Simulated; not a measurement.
## FePt (Tetraferroplatinum): easy axis and its convergence

Aim: the direction that the moments of FePt (Tetraferroplatinum) prefer, and how far the answer is converged.

Main program and level: unnamed code; LDA; plane-wave spin-polarised DFT, collinear, default PAW files, self-consistent single point.

**1. The starting structure**

Symmetry: P4/mmm, No. 123, tetragonal system. Conventional cell: a = 2.724 Å, b = 2.724 Å, c = 3.720 Å, α = 90.00°, β = 90.00°, γ = 90.00°. Nearest to Fe lie 8 Pt at 2.68 Å and 4 Fe at 2.72 Å. Pt has 8 Fe at 2.68 Å and 4 Pt at 2.72 Å nearest. Farther neighbours are not listed.

**2. The magnetic state**

The anisotropy is taken about the ferromagnetic state from the start «ferro +», the lowest with moments of 4 typed orders that finished; other orders were not tried. Wavevectors q are in fractions of the reciprocal vectors of the smallest cell of the crystal, not of the conventional one.

input.yaml reads:

```yaml
crystal:
  lattice:
    - [2.7235, 0.0, 0.0]
    - [0.0, 2.7235, 0.0]
    - [0.0, 0.0, 3.72]
  atoms:
    - { symbol: Fe, position: [0.0, 0.0, 0.0], spin: 2.8 }
    - { symbol: Pt, position: [0.5, 0.5, 0.5] }
magnetization:
  spin_polarized: true
kpoints:
  mp_grid: { grid: [12, 12, 10] }
hamiltonian:
  xc: lda
scf:
  occupations: { method: fermi_dirac, width: 0.1 }
  lower_state_search: "off"
checkpoint:
  write: ground.run
  compress: false
  write_wavefunctions: false
  write_every: 100000
```

Run with:

```console
$ dft run input.yaml --threads 4 --pin off --max-ram 8192MiB --backend cpu --events-out ev --progress --plain --runs-dir out
```

Numbers of over 12 decimals in the logs are rounded to 6 here.

The program printed:

```text
Engine: dft, x86_64-unknown-linux-gnu
Pseudopotentials: kind: paw
Pseudopotential: Fe, paw, valence charge 16, recommended cutoff 420 eV (normal), Fe.paw
Pseudopotential: Pt, paw, valence charge 18, recommended cutoff 420 eV (normal), Pt.paw
Functional definition: SPW92
  exchange = slater_x
  correlation = pw_c
Crystal: 2 atoms, lattice volume = 27.593 Å³
Basis set: ecut = 420 eV, 545 PW (Γ)
Bands: 23, of which v1, the nominal top of the filled ones, is band 17 counted from 1 (16 counted from 0)
Symmetry: 16 space group operations
Space group: P4/mmm (ITA 123), of the structure as read, at distance tolerance 3.0e-5 Å
Magnetic group: BNS 123.339 (UNI 999), of the structure as read, at distance tolerance 3.0e-5 Å
k-points: 168 of 1440
Non-local potential: Fe, projectors of the file, l = 0: 3, l = 1: 2, l = 2: 3, l = 3: 1
Non-local potential: Pt, projectors of the file, l = 0: 3, l = 1: 2, l = 2: 2, l = 3: 1
PAW form: soft (Blöchl's): semilocal exchange-correlation on the pseudo side does not see the compensation charge
PAW frozen core: Fe, regenerated for the run's functional, and the local potential with it (the file was generated under x = pbe(κ = 0.804, μ = 0.219515), c = pbe(β = 0.066725))
PAW frozen core: Pt, regenerated for the run's functional, and the local potential with it (the file was generated under x = pbe(κ = 0.804, μ = 0.219515), c = pbe(β = 0.066725))
PAW one-centre angular grid: Fe, 590 points (default); XC on 64 Gauss nodes
PAW one-centre angular grid: Pt, 590 points (default); XC on 64 Gauss nodes
Initial density: superposition of atomic densities (chi_scale 0.1, normalization cell)
Starting moments: Σ|m| = 2.8 μB on 1 of 2 sites
Initial wavefunctions: pseudopotential atomic-orbital guess
Functional: x = slater, c = lda
SCF iter   1: F=—  HF=-16667.832549 eV  |F-HF|=—  |Δ(HF+E_count)|=         —  Δρ=2.16e-1 (↑9.42e-2 ↓2.16e-1)  dr2=3.60e1  dr2_m=1.91e0  M=1.519 μB ∫|m|=1.594 μB  β_m=0.30  ethr=3.10e-3  ⟨swp⟩=4.6  Hψ=28378  notcnv=0
preconditioner: auto → none  [metal: Δε(μ)=0.007 eV  Ē_g=9.358 eV  σ=0.100 eV  W_gap=0.02  n_scr=6 (ndim 8)  ℏωp=30.0 eV  f_vac=0.000  D(μ)=2.88/eV (n_scr^D=36)  sad-step TF]
SCF iter   2: F=—  HF=-16666.175107 eV  |F-HF|=—  |Δ(HF+E_count)|=    1.66e0  Δρ=1.17e-1 (↑8.67e-2 ↓1.17e-1)  dr2=7.84e0  dr2_m=1.50e-1  M=2.831 μB ∫|m|=2.857 μB  β_m=1.00  ethr=3.10e-3  ⟨swp⟩=3.0  Hψ=17939  notcnv=0  defer=47
SCF iter   3: F=—  HF=-16665.072795 eV  |F-HF|=—  |Δ(HF+E_count)|=    1.10e0  Δρ=3.95e-2 (↑1.69e-2 ↓3.95e-2)  dr2=2.50e-1  dr2_m=1.29e-1  M=3.045 μB ∫|m|=3.104 μB  β_m=1.00  ethr=3.10e-3  ⟨swp⟩=2.8  Hψ=17392  notcnv=0  defer=39
SCF iter   4: F=—  HF=-16665.056680 eV  |F-HF|=—  |Δ(HF+E_count)|=   1.61e-2  Δρ=1.35e-2 (↑9.00e-3 ↓1.35e-2)  dr2=5.60e-2  dr2_m=7.39e-3  M=3.100 μB ∫|m|=3.173 μB  β_m=1.00  ethr=7.36e-4  ⟨swp⟩=2.0  Hψ=11613  notcnv=0  defer=47
SCF iter   5: F=—  HF=-16665.113852 eV  |F-HF|=—  |Δ(HF+E_count)|=   5.72e-2  Δρ=4.22e-3 (↑1.69e-3 ↓4.22e-3)  dr2=5.33e-3  dr2_m=1.34e-3  M=3.123 μB ∫|m|=3.203 μB  β_m=0.30  ethr=1.65e-4  ⟨swp⟩=2.8  Hψ=13417  notcnv=0  defer=47
Mixer restart at iter 5: flushing history
spin-set hold released at iteration 5 (site moments contracting): the magnetisation degrees of freedom join the quasi-Newton model from the next iteration; the mixer history was flushed
SCF iter   6: F=—  HF=-16665.155106 eV  |F-HF|=—  |Δ(HF+E_count)|=   4.13e-2  Δρ=4.38e-3 (↑4.38e-3 ↓2.14e-3)  dr2=5.30e-3  dr2_m=1.60e-3  M=3.127 μB ∫|m|=3.211 μB  β_m=0.60  ethr=1.57e-5  ⟨swp⟩=2.0  Hψ=9397  notcnv=0  defer=47
SCF iter   7: F=—  HF=-16665.267416 eV  |F-HF|=—  |Δ(HF+E_count)|=   1.12e-1  Δρ=3.38e-2 (↑1.36e-2 ↓3.38e-2)  dr2=7.19e-1  dr2_m=3.46e-2  M=3.289 μB ∫|m|=3.374 μB  β_m=0.24  ethr=1.56e-5  ⟨swp⟩=2.3  Hψ=15313  notcnv=0  defer=47  recentre
SCF iter   8: F=—  HF=-16665.194735 eV  |F-HF|=—  |Δ(HF+E_count)|=   7.27e-2  Δρ=3.95e-3 (↑3.65e-3 ↓3.95e-3)  dr2=1.15e-4  dr2_m=3.60e-3  M=3.182 μB ∫|m|=3.273 μB  β_m=0.50  ethr=1.56e-5  ⟨swp⟩=2.0  Hψ=17656  notcnv=0  defer=49
SCF iter   9: F=—  HF=-16665.199767 eV  |F-HF|=—  |Δ(HF+E_count)|=   5.03e-3  Δρ=2.21e-3 (↑2.21e-3 ↓8.55e-4)  dr2=7.30e-4  dr2_m=4.88e-4  M=3.218 μB ∫|m|=3.316 μB  β_m=0.47  ethr=3.38e-7  ⟨swp⟩=2.5  Hψ=14421  notcnv=0  defer=49
SCF iter  10: F=—  HF=-16665.199795 eV  |F-HF|=—  |Δ(HF+E_count)|=   2.76e-5  Δρ=5.23e-4 (↑2.41e-4 ↓5.23e-4)  dr2=1.51e-4  dr2_m=1.59e-5  M=3.218 μB ∫|m|=3.317 μB  β_m=0.47  ethr=3.38e-7  ⟨swp⟩=2.0  Hψ=13511  notcnv=0  defer=49
SCF iter  11: F=—  HF=-16665.199785 eV  |F-HF|=—  |Δ(HF+E_count)|=   1.04e-5  Δρ=8.83e-5 (↑4.42e-5 ↓8.83e-5)  dr2=8.56e-7  dr2_m=9.31e-7  M=3.219 μB ∫|m|=3.317 μB  β_m=0.68  ethr=3.38e-7  ⟨swp⟩=1.2  Hψ=7880  notcnv=0  defer=49
SCF iter  12: F=—  HF=-16665.199784 eV  |F-HF|=—  |Δ(HF+E_count)|=   8.47e-8  Δρ=2.33e-5 (↑1.52e-5 ↓2.33e-5)  dr2=4.48e-8  dr2_m=8.10e-8  M=3.219 μB ∫|m|=3.317 μB  β_m=0.71  ethr=2.94e-10  ⟨swp⟩=1.7  Hψ=21376  notcnv=0
SCF iter  13: F=-16665.199784 eV  HF=-16665.199784 eV  |F-HF|=5.09e-9  |Δ(HF+E_count)|=   1.96e-8  Δρ=4.42e-6 (↑1.45e-6 ↓4.42e-6)  dr2=5.69e-9  dr2_m=1.52e-9  M=3.219 μB ∫|m|=3.317 μB  ethr=1.32e-10  ⟨swp⟩=1.0  Hψ=19915  notcnv=0
SCF 1 converged in 13 iterations: F = -16665.199784 eV  dr2 = 5.69e-9
[...]
SCF converged after 13 iterations
Magnetization: 3.2187 μB (18.6093 up, 15.3907 down)
Absolute magnetization: 3.3176 μB (∫|ρ↑−ρ↓|, with the PAW one-centre terms)
Spin contamination: 0.0714 ħ² per cell (⟨S²⟩ above its minimum at these occupations)
Per-site moments (μB) at R_I (Å): [(2.864407, 1.104416), (0.377568, 1.104416)]
Free energy (F): -16665.199784 eV
Harris-Foulkes:  -16665.199784 eV  (|F-HF|=5.09e-9)
Internal energy: -16665.147823 eV  (E = F + TS)
E sigma→0 (E₀):  -16665.173804 eV
Entropy (-TS):   -0.051961 eV (-25.981 meV/atom)
Fermi energy:    20.140635 eV
--- Per-component energies (eV) ---
  E_band       = -376.773254
  E_kinetic    = 985.083480
  E_local      = -3658.773969  (includes V_loc(G=0)·N_el)
  E_nonlocal   = 432.549129
  E_hartree    = 1456.568692
  E_xc         = -376.611312
  E_vxc        = -453.133267  (∫ρ·V_xc dr)
  E_paw        = -10484.655809  (= ΣΔE_a)
  E_vpaw       = -595.634766  (= ΣTr[D̂ρ^β])
  E_aug_tail   = 0.001000  (compensation charges beyond the density's cutoff)
  E_ewald      = -5020.174440
  E_core_change = 0.865405  (= ΣΔE_core)
  E_smearing   = -0.051961  (= −TS)
  E_closure    = 0.000000  (closes the sum)
  Σ components = -16665.199784   (vs F -16665.199784, Δ=0.00e0)
```

Run time: 10 s. Hardware: 4 threads of Intel Xeon Platinum 8259CL at 2.50GHz (Skylake/Cascade Lake), shared host; peak memory 0.48 GiB; 22 s of CPU time.

Site moment by atom:

| atom | site moment (μB) |
| --- | --- |
| Fe1 | 2.86 |
| Pt2 | 0.38 |

**3. Anisotropy on a 12×12×10 mesh**

Without spin–orbit coupling the computed energy does not depend on the moments' direction. This run adds it in second variation and turns the moments along several directions.

input.yaml, the sections that differ from step 2:

```yaml
crystal:
  lattice:
    - [2.7235, 0.0, 0.0]
    - [0.0, 2.7235, 0.0]
    - [0.0, 0.0, 3.72]
  atoms:
    - { symbol: Fe, position: [0.0, 0.0, 0.0], spin: 2.9 }
    - { symbol: Pt, position: [0.5, 0.5, 0.5] }
output:
  eigenstates:
    nscf_kmesh: { grid: [12, 12, 10] }
    top_band: c34
    magnetocrystalline_anisotropy: {}
checkpoint:
  read: ground.run
# magnetization, kpoints, hamiltonian, scf: as in step 2
```

The program printed:

```text
Warning: checkpoint.read: spin seed differs: saved …, current …; the loaded state replaces the seed-built initial guess (but the starting_ns of a DFT+U solve that opens without the state's occupation matrices), so the run may converge into the producing seed's basin, or, where the symmetry group that follows from this deck's starting moments and starting_ns does not hold the saved magnetisation, lose that magnetisation at its first build. Where atoms have moved since the state was saved, this difference can also decide whether moments are moved with them. A self-consistent run of this deck without the state starts from its starting moments and, under a DFT+U term, its starting_ns
[...]
Crystal: 2 atoms, lattice volume = 27.593 Å³
Basis set: ecut = 420 eV, 545 PW (Γ)
Bands: 23, of which v1, the nominal top of the filled ones, is band 17 counted from 1 (16 counted from 0)
[... 1 set-up line left out ...]
[...]
k-points: 168 of 1440
[...]
Stability of the state it starts from, as read at its close in the collinear treatment: not read negative (Ritz values of 1 − χ₀K, real part plus size of imaginary part, from 0.63 to 0.70, by its mixing steps under the symmetry group of the SCF that read it); its run was given moments
Starting moments: Σ|m| = 2.9 μB on 1 of 2 sites; this step starts from the density that it was given
[...]
iter 1 solved again at ethr=2.32e-8 eV; its pass at ethr=3.10e-3 eV (dr2=7.88e-6 eV) is discarded
[...]
SCF iter   2: F=-16665.199784 eV  HF=-16665.199784 eV  |F-HF|=4.08e-8  |Δ(HF+E_count)|=   3.94e-9  Δρ=7.04e-6 (↑4.60e-6 ↓7.04e-6)  dr2=4.21e-8  dr2_m=7.33e-10  M=3.219 μB ∫|m|=3.317 μB  ethr=2.69e-11  ⟨swp⟩=4.8  Hψ=23387  notcnv=0
SCF 1 converged in 2 iterations: F = -16665.199784 eV  dr2 = 4.21e-8
[...]
NSCF: frozen V_eff on 168 k-points
Magnetocrystalline anisotropy: 0 of 168 k-points coupled
Magnetocrystalline anisotropy: 64 of 168 k-points coupled
Magnetocrystalline anisotropy: 128 of 168 k-points coupled
Magnetocrystalline anisotropy: 168 of 168 k-points coupled
SCF converged after 2 iterations
Magnetization: 3.2187 μB (18.6094 up, 15.3906 down)
Absolute magnetization: 3.3176 μB (∫|ρ↑−ρ↓|, with the PAW one-centre terms)
[...]
Per-site moments (μB) at R_I (Å): [(2.864447, 1.104416), (0.377560, 1.104416)]
Free energy (F): -16665.199784 eV
[...]
Internal energy: -16665.147824 eV  (E = F + TS)
E sigma→0 (E₀):  -16665.173804 eV
Entropy (-TS):   -0.051960 eV (-25.980 meV/atom)
Fermi energy:    20.140700 eV
[...]
--- Band table (eV; the first three rows and the last of 336) ---
  k-point 0 ↑: bands = [... 13 lower, 17.3154, 18.2005, 18.4181, 19.7029, 19.8712, 19.8712, 22.3546, 29.8871, ... 2 higher]
  k-point 1 ↑: bands = [... 13 lower, 17.2585, 18.2243, 18.3577, 19.6744, 19.7496, 19.7496, 21.7396, 30.6504, ... 2 higher]
  k-point 2 ↑: bands = [... 13 lower, 17.1040, 18.1886, 18.2916, 19.4209, 19.4209, 19.5951, 20.4028, 32.3987, ... 2 higher]
  k-point 167 ↓: bands = [... 13 lower, 18.7695, 18.7695, 20.7962, 21.0225, 21.9581, 27.7991, 27.7991, 28.5906, ... 2 higher]
```

Elapsed: 16 s, on 4 threads; peak memory 0.52 GiB; 55 s of CPU time.

Read from the output:

```
free energy               : -16665.1998 eV
magnetization             : 3.219 μB
symmetry operations       : 16
final state               : ferromagnetic
kernel scale              : 1.003
Goldstone residual        : 0.008614
uniaxial constants K1, K2 : 2.727, 0.09026 meV
K1, K2 by tetrahedra      : 3.023, 0.07491 meV
```

Force theorem, second variation; meV a cell from the first direction. Anisotropy, by row:

| x | y | z | energy (meV) | energy tetrahedra (meV) | beyond first order (meV) | spread (meV) | spread tetrahedra (meV) | on atom Fe1 (meV) | on atom Pt2 (meV) |
| --- | --- | --- | --- | --- | --- | --- | --- | --- | --- |
| 0 | 0 | 1 | 0 | 0 | 0.001732 | 0 | 0 | 0 | 0 |
| 1 | 0 | 0 | 2.811 | 3.092 | 0.00197 | 1.679 | 3.739 | -0.7796 | 3.197 |
| 0.7071 | 0.7071 | 0 | 2.822 | 3.103 | 0.001667 | 1.403 | 3.31 | -0.7883 | 3.23 |
| 0.7071 | 0 | 0.7071 | 1.385 | 1.529 | 0.003194 | 0.836 | 1.865 | -0.3799 | 1.552 |

Energies count from the first direction. The columns «spread» are the scatter between sub-meshes. A cell here is the cell of the run, with 2 atoms. «Beyond first order» is the run's estimate of what its approximation leaves out. The last columns give the parts found on single atoms, which need not add up to the whole.

The directions spread over 2.82 meV a cell, the easiest of those tried, (0.00, 0.00, 1.00), lying 0° from the conventional c axis. The largest of the run's measures of uncertainty (scatter between sub-meshes where computed, gap between the sums, terms beyond first order) is 3.74 meV.

**4. Anisotropy on a 18×18×14 mesh**

Differences of this size are sensitive to the sampling, so the pass is repeated on another mesh.

input.yaml, as its differences from that of step 3:

```diff
@@ -19,3 +19,3 @@
   eigenstates:
-    nscf_kmesh: { grid: [12, 12, 10] }
+    nscf_kmesh: { grid: [18, 18, 14] }
     top_band: c34
```

The program printed:

```text
[...]
Crystal: 2 atoms, lattice volume = 27.593 Å³
Basis set: ecut = 420 eV, 545 PW (Γ)
Bands: 23, of which v1, the nominal top of the filled ones, is band 17 counted from 1 (16 counted from 0)
[... 1 set-up line left out ...]
[...]
k-points: 168 of 1440
[...]
SCF iter   2: F=-16665.199784 eV  HF=-16665.199784 eV  |F-HF|=4.08e-8  |Δ(HF+E_count)|=   3.94e-9  Δρ=7.04e-6 (↑4.60e-6 ↓7.04e-6)  dr2=4.21e-8  dr2_m=7.33e-10  M=3.219 μB ∫|m|=3.317 μB  ethr=2.69e-11  ⟨swp⟩=4.8  Hψ=23387  notcnv=0
SCF 1 converged in 2 iterations: F = -16665.199784 eV  dr2 = 4.21e-8
[...]
Magnetocrystalline anisotropy: 0 of 440 k-points coupled
Magnetocrystalline anisotropy: 64 of 440 k-points coupled
[...]
Magnetocrystalline anisotropy: 440 of 440 k-points coupled
SCF converged after 2 iterations
Magnetization: 3.2187 μB (18.6094 up, 15.3906 down)
Absolute magnetization: 3.3176 μB (∫|ρ↑−ρ↓|, with the PAW one-centre terms)
[...]
Per-site moments (μB) at R_I (Å): [(2.864447, 1.104416), (0.377560, 1.104416)]
Free energy (F): -16665.199784 eV
[...]
Internal energy: -16665.147824 eV  (E = F + TS)
E sigma→0 (E₀):  -16665.173804 eV
Entropy (-TS):   -0.051960 eV (-25.980 meV/atom)
Fermi energy:    20.140700 eV
[...]
--- Band table (eV; the first three rows and the last of 336) ---
  k-point 0 ↑: bands = [... 13 lower, 17.3154, 18.2005, 18.4181, 19.7029, 19.8712, 19.8712, 22.3546, 29.8871, ... 2 higher]
  k-point 1 ↑: bands = [... 13 lower, 17.2585, 18.2243, 18.3577, 19.6744, 19.7496, 19.7496, 21.7396, 30.6504, ... 2 higher]
  k-point 2 ↑: bands = [... 13 lower, 17.1040, 18.1886, 18.2916, 19.4209, 19.4209, 19.5951, 20.4028, 32.3987, ... 2 higher]
  k-point 167 ↓: bands = [... 13 lower, 18.7695, 18.7695, 20.7962, 21.0225, 21.9581, 27.7991, 27.7991, 28.5906, ... 2 higher]
```

It took 24 s on 4 threads; peak memory 0.91 GiB.

Numbers from this step:

```
free energy               : -16665.1998 eV
magnetization             : 3.219 μB
symmetry operations       : 16
final state               : ferromagnetic
kernel scale              : 1.005
Goldstone residual        : 0.008607
uniaxial constants K1, K2 : 2.650, 0.07296 meV
K1, K2 by tetrahedra      : 2.981, 0.09085 meV
```

Force theorem, second variation; meV a cell from the first direction. Anisotropy, by row:

| x | y | z | energy (meV) | energy tetrahedra (meV) | beyond first order (meV) | spread (meV) | spread tetrahedra (meV) | on atom Fe1 (meV) | on atom Pt2 (meV) |
| --- | --- | --- | --- | --- | --- | --- | --- | --- | --- |
| 0 | 0 | 1 | 0 | 0 | 0.001633 | 0 | 0 | 0 | 0 |
| 1 | 0 | 0 | 2.722 | 3.068 | 0.002131 | 0.5199 | 1.359 | -0.7804 | 3.127 |
| 0.7071 | 0.7071 | 0 | 2.724 | 3.076 | 0.001619 | 0.3783 | 1.2 | -0.7906 | 3.138 |
| 0.7071 | 0 | 0.7071 | 1.343 | 1.512 | 0.003151 | 0.2787 | 0.7333 | -0.3805 | 1.524 |

The directions spread over 2.72 meV a cell, the easiest of those tried, (0.00, 0.00, 1.00), lying 0° from the conventional c axis. The largest of the run's measures of uncertainty (scatter between sub-meshes where computed, gap between the sums, terms beyond first order) is 1.36 meV.

**5. The meshes together**

| mesh | range of energies (meV a cell) | easiest, from c (°) | time |
| --- | --- | --- | --- |
| 12×12×10 | 2.82 | 0 | 16 s |
| 18×18×14 | 2.72 | 0 | 24 s |

**6. Results**

| Quantity | Value |
| --- | --- |
| easiest direction tried | (0.00, 0.00, 1.00) |
| angle of the lowest from c | 0° |
| spread of the directions' energies | 2.72 meV a cell |

In words: On the finest mesh the easiest of the directions tried lies 0° from the c axis, and turning to the hardest one tried costs 2.72 meV a cell of 2 atoms; the run's largest measure of uncertainty is 1.36 meV. Between the last two meshes the direction of the smeared sum stays and the size goes from 2.82 to 2.72 meV.

**Limits.** The anisotropy comes from the force theorem. The anisotropy from dipole–dipole forces, which matters for large moments, is not included. The cell is a database entry; whether it is the phase that this substance takes at low temperature was not checked, so the results belong to this structure alone. The self-consistent state leaves out spin–orbit coupling, though moments sit on 4d or 5d atoms. The program's own search for lower states was off in the run that this rests on.

[Logs and program files are shortened in this print: banners, set-up blocks, solver, clock and traceback lines can be left out without a mark of their own.]

[Logs are printed without paths, hosts, clocks, repeated set-up lines and the standing remarks that a program may print on its own settings, such as how far it seeks lower states.]

[Hosts, paths, dates, database ids (printed as entryN), source tags and the programs' standing remarks are cut or masked in the printed files.]

[Where a cell is said to come from a database of computed structures, the database is the Materials Project.]
